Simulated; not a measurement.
# AlN (F-43m): V_N-V_Al, q = −2

Wanted: the geometry of V_N-V_Al at charge −2 in AlN (F-43m), and the states that it brings. We take a cell of 54 host atoms with 1 N and 1 Al taken out.

Program: an electronic-structure code. Level of theory: plane-wave PAW DFT, r2SCAN and PBEsol; relaxation and single points of a defect supercell at fixed charge in a uniform background. Results are calculated unless marked as measured.

## Step 1: Starting point

The cell holds 52 atoms: 26 Al and 26 N. Cell: a = 9.269 Å, b = 9.269 Å, c = 9.269 Å, α = 60.0°, β = 60.0°, γ = 60.0°. It derives from AlN (space group F-43m). Nearest the centre at fractional (0.375, 0.375, 0.542): Al27 at 2.38 Å, Al31 at 2.38 Å, Al43 at 2.38 Å, N12 at 2.38 Å, N24 at 2.38 Å, N28 at 2.38 Å, N16 at 3.23 Å, N10 at 3.23 Å. The cell carries charge −2.

As a file:

```xyz
52
Lattice="0.0000 6.5542 6.5542 6.5542 0.0000 6.5542 6.5542 6.5542 0.0000" Properties=species:S:1:pos:R:3 pbc="T T T"
Al    0.0000    0.0000    0.0000
N     1.0924    1.0924    1.0924
Al    2.1847    2.1847    0.0000
N     3.2771    3.2771    1.0924
Al    4.3695    4.3695    0.0000
N     5.4618    5.4618    1.0924
Al    2.1847    0.0000    2.1847
N     3.2771    1.0924    3.2771
Al    4.3695    2.1847    2.1847
N     5.4618    3.2771    3.2771
Al    6.5542    4.3695    2.1847
N     7.6466    5.4618    3.2771
Al    4.3695    0.0000    4.3695
N     5.4618    1.0924    5.4618
Al    6.5542    2.1847    4.3695
N     7.6466    3.2771    5.4618
Al    8.7389    4.3695    4.3695
N     9.8313    5.4618    5.4618
Al    0.0000    2.1847    2.1847
N     1.0924    3.2771    3.2771
Al    2.1847    4.3695    2.1847
N     3.2771    5.4618    3.2771
Al    4.3695    6.5542    2.1847
N     5.4618    7.6466    3.2771
Al    2.1847    2.1847    4.3695
N     3.2771    3.2771    5.4618
Al    4.3695    4.3695    4.3695
N     7.6466    7.6466    5.4618
Al    4.3695    2.1847    6.5542
N     5.4618    3.2771    7.6466
Al    6.5542    4.3695    6.5542
N     7.6466    5.4618    7.6466
Al    8.7389    6.5542    6.5542
N     9.8313    7.6466    7.6466
Al    0.0000    4.3695    4.3695
N     1.0924    5.4618    5.4618
Al    2.1847    6.5542    4.3695
N     3.2771    7.6466    5.4618
Al    4.3695    8.7389    4.3695
N     5.4618    9.8313    5.4618
Al    2.1847    4.3695    6.5542
N     3.2771    5.4618    7.6466
Al    4.3695    6.5542    6.5542
N     5.4618    7.6466    7.6466
Al    6.5542    8.7389    6.5542
N     7.6466    9.8313    7.6466
Al    4.3695    4.3695    8.7389
N     5.4618    5.4618    9.8313
Al    6.5542    6.5542    8.7389
N     7.6466    7.6466    9.8313
Al    8.7389    8.7389    8.7389
N     9.8313    9.8313    9.8313
```

Screening for the image-charge correction: ε∞ = 4.64, ε0 = 8.51, computed on the host (DFPT, PBEsol, on the r2SCAN cell), and a cell off the functional's own equilibrium shifts the ionic part.

The cell's shortest repeat is 9.3 Å.

## Step 2: Relaxation, r2SCAN

Each atom starts 0.05 Å or so off its site in a random direction: a symmetric start keeps its symmetry, and would miss off-centre moves and Jahn–Teller distortions. Forces are taken at one point at (¼, ¼, ¼). The cell holds 2 electrons more than the neutral one, with a uniform background that keeps it neutral on the whole.

qm2.relax/input.yaml

```yaml
crystal:
  lattice:
    - [0.0, 6.55418986, 6.55418986]
    - [6.55418986, 0.0, 6.55418986]
    - [6.55418986, 6.55418986, 0.0]
  atoms:
    - { symbol: Al, position: [0.0, 0.0, 0.0] }
    - { symbol: "N", position: [0.08333333, 0.08333333, 0.08333333] }
    - { symbol: Al, position: [0.0, 0.0, 0.33333333] }
    - { symbol: "N", position: [0.08333333, 0.08333333, 0.41666667] }
    - { symbol: Al, position: [0.0, 0.0, 0.66666667] }
    - { symbol: "N", position: [0.08333333, 0.08333333, 0.75] }
    - { symbol: Al, position: [0.0, 0.33333333, 0.0] }
    - { symbol: "N", position: [0.08333333, 0.41666667, 0.08333333] }
    - { symbol: Al, position: [0.0, 0.33333333, 0.33333333] }
    - { symbol: "N", position: [0.08333333, 0.41666667, 0.41666667] }
    - { symbol: Al, position: [0.0, 0.33333333, 0.66666667] }
    - { symbol: "N", position: [0.08333333, 0.41666667, 0.75] }
    - { symbol: Al, position: [0.0, 0.66666667, 0.0] }
    - { symbol: "N", position: [0.08333333, 0.75, 0.08333333] }
    - { symbol: Al, position: [0.0, 0.66666667, 0.33333333] }
    - { symbol: "N", position: [0.08333333, 0.75, 0.41666667] }
    - { symbol: Al, position: [0.0, 0.66666667, 0.66666667] }
    - { symbol: "N", position: [0.08333333, 0.75, 0.75] }
    - { symbol: Al, position: [0.33333333, 0.0, 0.0] }
    - { symbol: "N", position: [0.41666667, 0.08333333, 0.08333333] }
    - { symbol: Al, position: [0.33333333, 0.0, 0.33333333] }
    - { symbol: "N", position: [0.41666667, 0.08333333, 0.41666667] }
    - { symbol: Al, position: [0.33333333, 0.0, 0.66666667] }
    - { symbol: "N", position: [0.41666667, 0.08333333, 0.75] }
    - { symbol: Al, position: [0.33333333, 0.33333333, 0.0] }
    - { symbol: "N", position: [0.41666667, 0.41666667, 0.08333333] }
    - { symbol: Al, position: [0.33333333, 0.33333333, 0.33333333] }
    - { symbol: "N", position: [0.41666667, 0.41666667, 0.75] }
    - { symbol: Al, position: [0.33333333, 0.66666667, 0.0] }
    - { symbol: "N", position: [0.41666667, 0.75, 0.08333333] }
    - { symbol: Al, position: [0.33333333, 0.66666667, 0.33333333] }
    - { symbol: "N", position: [0.41666667, 0.75, 0.41666667] }
    - { symbol: Al, position: [0.33333333, 0.66666667, 0.66666667] }
    - { symbol: "N", position: [0.41666667, 0.75, 0.75] }
    - { symbol: Al, position: [0.66666667, 0.0, 0.0] }
    - { symbol: "N", position: [0.75, 0.08333333, 0.08333333] }
    - { symbol: Al, position: [0.66666667, 0.0, 0.33333333] }
    - { symbol: "N", position: [0.75, 0.08333333, 0.41666667] }
    - { symbol: Al, position: [0.66666667, 0.0, 0.66666667] }
    - { symbol: "N", position: [0.75, 0.08333333, 0.75] }
    - { symbol: Al, position: [0.66666667, 0.33333333, 0.0] }
    - { symbol: "N", position: [0.75, 0.41666667, 0.08333333] }
    - { symbol: Al, position: [0.66666667, 0.33333333, 0.33333333] }
    - { symbol: "N", position: [0.75, 0.41666667, 0.41666667] }
    - { symbol: Al, position: [0.66666667, 0.33333333, 0.66666667] }
    - { symbol: "N", position: [0.75, 0.41666667, 0.75] }
    - { symbol: Al, position: [0.66666667, 0.66666667, 0.0] }
    - { symbol: "N", position: [0.75, 0.75, 0.08333333] }
    - { symbol: Al, position: [0.66666667, 0.66666667, 0.33333333] }
    - { symbol: "N", position: [0.75, 0.75, 0.41666667] }
    - { symbol: Al, position: [0.66666667, 0.66666667, 0.66666667] }
    - { symbol: "N", position: [0.75, 0.75, 0.75] }
  host:
    repeats: [3, 3, 3]
    atoms:
      - { symbol: Al, position: [0.0, 0.0, 0.0] }
      - { symbol: "N", position: [0.25, 0.25, 0.25] }
total_charge: -2
basis:
  ecutwfc: 500
  xc_grid: 2
hamiltonian:
  xc: r2scan
  pseudopotentials: { kind: paw, paw: { folder: soft_1 } }
kpoints:
  mp_grid: { grid: [1, 1, 1], shift: [0.25, 0.25, 0.25] }
scf:
  occupations: { method: fixed }
  max_iter: 80
output:
  forces: true
  charged_corrections:
    epsilon: 4.64
    static_epsilon: 8.51
    defect_position: [0.375, 0.375, 0.541667]
relax:
  f_tol: 0.02
  max_steps: 80
  random_displacement: { amplitude: 0.05, seed: 3561 }
checkpoint:
  write: "../qm2.relax.run"
  compress: false
  write_wavefunctions: true
  write_every: 100000
```

Command:

```
> dft run input.yaml --threads 4 --pin off --max-ram 7536MiB --backend cpu --events-out ev --progress --plain --runs-dir out
```

Numbers of over 12 decimals in the logs are rounded to 6 here.

What it wrote:

```text
[... repeated set-up lines and file paths are left out, and long positions are rounded to six places ...]
Engine: dft, aarch64-unknown-linux-gnu
Pseudopotentials: kind: paw
Pseudopotential: Al, paw, valence charge 3, recommended cutoff 500 eV (meta_gga), soft_1/Al.paw
Pseudopotential: N, paw, valence charge 5, recommended cutoff 500 eV (meta_gga), soft_1/N.paw
Functional definition: r2SCAN
  parameter k0 = 0.174
  parameter k1 = 0.065
  parameter a1 = 4.9479
  exchange = r2scan_x(k0 = k0, k1 = k1, a1 = a1)
  correlation = r2scan_c
Crystal: 52 atoms, lattice volume = 563.102 Å³
Basis set: ecut = 500 eV, 14331 PW (Γ), exchange–correlation on 144×144×144 points (8 copies of the dense FFT grid, shifted against one another)
Bands: 157, of which v1, the nominal top of the filled ones, is band 105 counted from 1 (104 counted from 0)
Symmetry: 1 space group operations
k-points: 1
Non-local potential: Al, projectors of the file, l = 0: 2, l = 1: 2, l = 2: 1
Non-local potential: N, projectors of the file, l = 0: 2, l = 1: 2, l = 2: 1
PAW form: soft (Blöchl's): semilocal exchange-correlation on the pseudo side does not see the compensation charge
PAW frozen core: Al, regenerated for the run's functional (the file was generated under x = pbe(κ = 0.804, μ = 0.219515), c = pbe(β = 0.066725))
PAW frozen core: N, regenerated for the run's functional (the file was generated under x = pbe(κ = 0.804, μ = 0.219515), c = pbe(β = 0.066725))
PAW one-centre angular grid: Al, 302 points (default); XC on 160 Gauss nodes
PAW one-centre angular grid: N, 302 points (default); XC on 160 Gauss nodes
Initial density: superposition of atomic densities (chi_scale 0.1, normalization cell, long waves kept (reshape's long-wave potential 0.13 eV rms))
Initial wavefunctions: pseudopotential atomic-orbital guess
Functional: x = r2scan, c = r2scan; τ floored in thin density (d = 2e-4 eV/Å³)
SCF iter   1: F=—  HF=-24133.192420 eV  |F-HF|=—  |Δ(HF+E_count)|=         —  Δρ=1.22e-1  dr2=1.08e2  dr2_τ=1.32e1  ethr=3.10e-3  ⟨swp⟩=5.0  Hψ=518  notcnv=0  defer=50
preconditioner: auto → Resta (q_TF=auto, 2.315 Å⁻¹)  ε∞=3.3  [insulator: Δε(μ)=3.174 eV  Ē_g=14.883 eV  n_scr=112 (ndim 8)  ℏωp=22.7 eV  f_vac=0.000  ε∞_Penn≈3.3]
SCF iter   2: F=—  HF=-24108.911170 eV  |F-HF|=—  |Δ(HF+E_count)|=    2.43e1  Δρ=4.60e-2  dr2=7.99e0  dr2_τ=2.40e0  ethr=3.10e-3  ⟨swp⟩=4.0  Hψ=350  notcnv=0  defer=48
SCF iter   3: F=—  HF=-24111.068902 eV  |F-HF|=—  |Δ(HF+E_count)|=    2.16e0  Δρ=2.31e-2  dr2=2.06e0  dr2_τ=1.19e-1  ethr=3.10e-3  ⟨swp⟩=3.0  Hψ=225  notcnv=0  defer=49
SCF iter   4: F=—  HF=-24111.375813 eV  |F-HF|=—  |Δ(HF+E_count)|=   3.07e-1  Δρ=7.38e-3  dr2=3.53e-1  dr2_τ=5.17e-2  ethr=9.83e-4  ⟨swp⟩=2.0  Hψ=195  notcnv=0  defer=49
SCF iter   5: F=—  HF=-24111.309130 eV  |F-HF|=—  |Δ(HF+E_count)|=   6.67e-2  Δρ=1.43e-3  dr2=8.44e-3  dr2_τ=8.02e-4  ethr=1.68e-4  ⟨swp⟩=2.0  Hψ=249  notcnv=0  defer=50
SCF iter   6: F=—  HF=-24111.311030 eV  |F-HF|=—  |Δ(HF+E_count)|=   1.90e-3  Δρ=4.17e-4  dr2=1.11e-3  dr2_τ=8.80e-5  ethr=4.02e-6  ⟨swp⟩=2.0  Hψ=191  notcnv=0  defer=50
SCF iter   7: F=—  HF=-24111.311065 eV  |F-HF|=—  |Δ(HF+E_count)|=   3.47e-5  Δρ=1.55e-4  dr2=1.39e-4  dr2_τ=1.85e-5  ethr=5.29e-7  ⟨swp⟩=2.0  Hψ=209  notcnv=0  defer=50
SCF iter   8: F=-24111.311052 eV  HF=-24111.311054 eV  |F-HF|=2.06e-6  |Δ(HF+E_count)|=   1.10e-5  Δρ=3.44e-5  dr2=6.26e-6  dr2_τ=7.50e-7  ethr=4.76e-9  ⟨swp⟩=3.0  Hψ=585  notcnv=0
SCF 1 converged in 8 iterations: F = -24111.311052 eV  dr2 = 6.26e-6
  greatest PAW one-centre occupation: 0.801 electrons in one spin orbital (limit 2), on the N atom at site 27 (counted from 0), in its partial waves of l = 0
relax step   1: F+E_penalty+E_count = -24111.31105196 eV  Δ(F+E_penalty+E_count) = +0.000e0 eV  max|allowed force component| = 2.693e0 eV/Å  Δτ_max = 0.0000 Å  (8 SCF iters, dr2 threshold 1.00e-5 eV, accepted)
[... the SCF cycles and remarks between the steps are left out from here to the last step ...]
relax step   2: F+E_penalty+E_count = -24113.23058487 eV  Δ(F+E_penalty+E_count) = -1.920e0 eV  max|allowed force component| = 1.208e0 eV/Å  Δτ_max = 0.1415 Å  (6 SCF iters, dr2 threshold 1.00e-4 eV, accepted)
relax step   3: F+E_penalty+E_count = -24113.85366103 eV  Δ(F+E_penalty+E_count) = -6.231e-1 eV  max|allowed force component| = 1.891e-1 eV/Å  Δτ_max = 0.0897 Å  (6 SCF iters, dr2 threshold 9.12e-5 eV, accepted)
relax step   4: F+E_penalty+E_count = -24113.85397228 eV  Δ(F+E_penalty+E_count) = -3.113e-4 eV  max|allowed force component| = 1.107e-1 eV/Å  Δτ_max = 0.0242 Å  (6 SCF iters, dr2 threshold 2.24e-6 eV, accepted)
relax step   5: F+E_penalty+E_count = -24113.86177836 eV  Δ(F+E_penalty+E_count) = -7.806e-3 eV  max|allowed force component| = 5.657e-2 eV/Å  Δτ_max = 0.0199 Å  (6 SCF iters, dr2 threshold 7.67e-7 eV, accepted)
relax step   6: F+E_penalty+E_count = -24113.86307147 eV  Δ(F+E_penalty+E_count) = -1.293e-3 eV  max|allowed force component| = 6.469e-3 eV/Å  Δτ_max = 0.0034 Å  (5 SCF iters, dr2 threshold 8.35e-7 eV, accepted)
iter 1 solved again at ethr=5.80e-11 eV; its pass at ethr=3.10e-3 eV (dr2=1.22e-7 eV) is discarded
SCF iter   1: F=—  HF=-24113.863072 eV  |F-HF|=—  |Δ(HF+E_count)|=         —  Δρ=4.39e-6  dr2=1.22e-7  dr2_τ=1.83e-8  ethr=5.80e-11  ⟨swp⟩=1.0  Hψ=371  notcnv=0  defer=47
SCF iter   2: F=-24113.863072 eV  HF=-24113.863072 eV  |F-HF|=8.99e-10  |Δ(HF+E_count)|=   1.70e-8  Δρ=1.52e-6  dr2=1.83e-8  dr2_τ=2.76e-9  ethr=4.76e-11  ⟨swp⟩=2.0  Hψ=459  notcnv=0
SCF 7 converged in 2 iterations: F = -24113.863072 eV  dr2 = 1.83e-8
relax step   7: F+E_penalty+E_count = -24113.86307152 eV  Δ(F+E_penalty+E_count) = -5.035e-8 eV  max|allowed force component| = 6.432e-3 eV/Å  Δτ_max = 0.0000 Å  (2 SCF iters, accepted)
NSCF: frozen V_eff on 1 k-points
the band table was solved once a step of the walk had ended and its energy, with any forces and stress, was formed, with the checks that follow a solve (946 applications of the Hamiltonian). They found nothing against the state; [...]
iter 1 solved again at ethr=8.71e-12 eV; its pass at ethr=3.10e-3 eV (dr2=1.83e-8 eV) is discarded
SCF iter   1: F=—  HF=-24113.863072 eV  |F-HF|=—  |Δ(HF+E_count)|=         —  Δρ=1.52e-6  dr2=1.83e-8  dr2_τ=2.76e-9  ethr=8.71e-12  ⟨swp⟩=1.0  Hψ=438  notcnv=0
SCF iter   2: F=-24113.863072 eV  HF=-24113.863072 eV  |F-HF|=1.21e-9  |Δ(HF+E_count)|=   2.12e-9  Δρ=9.79e-7  dr2=7.37e-9  dr2_τ=1.10e-10  ethr=8.69e-12  ⟨swp⟩=3.0  Hψ=270  notcnv=0
SCF 8 converged in 2 iterations: F = -24113.863072 eV  dr2 = 7.37e-9
NSCF: frozen V_eff on 1 k-points
the band table was solved once a step of the walk had ended and its energy, with any forces and stress, was formed, with the checks that follow a solve (638 applications of the Hamiltonian). They found nothing against the state; [...]
SCF converged after 2 iterations
Free energy (F): -24113.863072 eV
Harris-Foulkes:  -24113.863072 eV  (|F-HF|=1.21e-9)
Internal energy: -24113.863072 eV  (E = F + TS)
E sigma→0 (E₀):  -24113.863072 eV
Fermi energy:    7.870292 eV
--- Per-component energies (eV) ---
  E_band       = 231.153192
  E_kinetic    = 4125.281623
  E_local      = -5916.140652  (includes V_loc(G=0)·N_el)
  E_nonlocal   = 1137.954692
  E_hartree    = 2222.659466
  E_xc         = -2516.938796
  E_vxc        = -3083.722842  (∫ρ·V_xc dr)
  E_paw        = -15731.929635  (= ΣΔE_a)
  E_vpaw       = -642.271503  (= ΣTr[D̂ρ^β])
  E_aug_tail   = -0.000121  (compensation charges beyond the density's cutoff)
  E_vtau       = 164.733181  (kinetic-family band-sum trace: ∫τ·v_τ [+ j·A + Jᵃ·Aᵃ] dr)
  E_ewald      = -7432.418154
  E_core_change = -2.331495  (= ΣΔE_core)
  E_smearing   = -0.000000  (= −TS)
  E_closure    = 0.000000  (closes the sum)
  E_deformation_potential = -33.121952  (in the stress; not in F)
  Σ components = -24113.863072   (vs F -24113.863072, Δ=0.00e0)
--- Forces (eV/Å), atoms counted from 1 ---
  atom   1  Al    -0.00193142    -0.00080935     0.00295593
  atom   2  N      0.00017081     0.00095642     0.00136061
  [... 9 atoms left out ...]
  atom  12  N      0.00212937    -0.00019368     0.00008321
  [... 3 atoms left out ...]
  atom  16  N     -0.00057891     0.00314583     0.00264250
  [... 7 atoms left out ...]
  atom  24  N      0.00224435    -0.00064667    -0.00177170
  [... 2 atoms left out ...]
  atom  27  Al     0.00301142    -0.00124069    -0.00615525
  atom  28  N      0.00241522     0.00092621    -0.00585358
  [... 2 atoms left out ...]
  atom  31  Al     0.00405184    -0.00389090    -0.00268731
  [... 1 atom left out ...]
  atom  33  Al     0.00253449     0.00054938     0.00067217
  [... 5 atoms left out ...]
  atom  39  Al    -0.00001825     0.00112984    -0.00241155
  [... 3 atoms left out ...]
  atom  43  Al    -0.00073706     0.00058962    -0.00070154
  [... 1 atom left out ...]
  atom  45  Al     0.00276067     0.00159653     0.00055597
  [... 7 atoms left out ...]
  max |Σ_I F_I| component: 1.43e-2 eV/Å
--- Charged-cell corrections in eV (Makov–Payne, q = -2.000 e, ε = 8.510) ---
  F (periodic)     = -24113.863072  (uncorrected; the corrections below are reported, never added to it)
  E_corr1          = +1.183667  (monopole, q²α_M/2εL)
  F Makov-Payne    = -24112.679405  (F + E_corr1; no measured alignment; for a localised charge, not one spread in a band: unchecked)
  no potential alignment in this run, which stands beside a crystal: run the host's input off dft write-host-input, and read the two finished runs by dft place-levels (neither reads a slab, a wire or a sheet, whose cell leaves a vacuum)
--- Band table (eV) ---
  k-point 0: bands = ["-9.4222", "-8.7006", "-8.3525", "-8.3391", [... 149 left out ...] "17.4765", "17.4840", "17.8603", "17.9761"]
--- Relaxed structure (7 steps of the walk, 7 accepted, 0 SCFs on fresh bases) ---
  F+E_penalty+E_count = -24113.86307152 eV   max|allowed force component| = 6.432e-3 eV/Å
  atoms:
    - { symbol: Al, position: [0.001891, 0.001779, -0.002675] }
    - { symbol: N, position: [0.083859, 0.083724, 0.083657] }
    [... 9 atoms left out ...]
    - { symbol: N, position: [0.063274, 0.424757, 0.755670] }
    [... 3 atoms left out ...]
    - { symbol: N, position: [0.085714, 0.749574, 0.415038] }
    [... 7 atoms left out ...]
    - { symbol: N, position: [0.424932, 0.063079, 0.755709] }
    [... 2 atoms left out ...]
    - { symbol: Al, position: [0.336656, 0.336503, 0.334442] }
    - { symbol: N, position: [0.425268, 0.425084, 0.757545] }
    [... 2 atoms left out ...]
    - { symbol: Al, position: [0.336724, 0.660699, 0.333157] }
    [... 1 atom left out ...]
    - { symbol: Al, position: [0.335441, 0.660327, 0.668971] }
    [... 5 atoms left out ...]
    - { symbol: Al, position: [0.660844, 0.002924, 0.668344] }
    [... 3 atoms left out ...]
    - { symbol: Al, position: [0.660897, 0.336557, 0.333134] }
    [... 1 atom left out ...]
    - { symbol: Al, position: [0.660510, 0.335282, 0.668950] }
    [... 7 atoms left out ...]
```

It took 86 s on 4 threads of Arm Neoverse N1, shared host; peak memory 1.1 GiB; 5.4 min of CPU time.

Relaxation path:

| step | energy less that of the first step (eV) | largest force component (eV/Å) |
| --- | --- | --- |
| 1 | 0.0000 | 2.6930 |
| 2 | -1.9195 | 1.2081 |
| 3 | -2.5426 | 0.1891 |
| 4 | -2.5429 | 0.1107 |
| 5 | -2.5507 | 0.0566 |
| 6 | -2.5520 | 0.0065 |
| 7 | -2.5520 | 0.0064 |

The atoms that moved most (Å, from the sites as typed, ahead of the random displacement, the mean shift of all atoms taken out):

| atom | dx | dy | dz | length |
| --- | --- | --- | --- | --- |
| N28 | 0.106 | 0.106 | 0.103 | 0.182 |
| N24 | -0.094 | 0.092 | -0.087 | 0.158 |
| N12 | 0.091 | -0.094 | -0.087 | 0.157 |
| Al7 | -0.036 | -0.023 | 0.036 | 0.056 |
| Al19 | -0.023 | -0.036 | 0.036 | 0.056 |
| Al27 | 0.029 | 0.029 | 0.034 | 0.054 |
| Al33 | -0.025 | 0.029 | -0.036 | 0.053 |
| Al45 | 0.029 | -0.025 | -0.036 | 0.052 |

The largest force component ends at 0.0064 eV/Å, within the tolerance of 0.02 eV/Å. The energy fell by 2.55 eV, counted from the randomly displaced start.

The atoms nearest to the centre after the run:

| atom | distance (Å) |
| --- | --- |
| Al27 | 2.332 |
| Al31 | 2.346 |
| Al43 | 2.347 |
| N12 | 2.519 |
| N24 | 2.521 |
| N28 | 2.552 |
| Al11 | 3.191 |
| Al23 | 3.192 |
| Al17 | 3.195 |
| Al39 | 3.196 |
| Al33 | 3.200 |
| Al45 | 3.201 |
| N10 | 3.216 |
| N22 | 3.217 |
| N16 | 3.222 |
| N38 | 3.224 |

(Part 1 of 2 ends here.)

[Logs are printed without paths, hosts, clocks, repeated set-up lines and the standing remarks that a program may print on its own settings, such as how far it seeks lower states.]

[Hosts, paths, dates, database ids (printed as entryN), source tags and the programs' standing remarks are cut or masked in the printed files.]

[A defect's name tells the site on which it was built; relaxed atoms can leave that site.]

[For some hosts the program warned that the k-mesh of the response run may be too coarse for force constants and the static dielectric constant; such warnings are not shown here.]
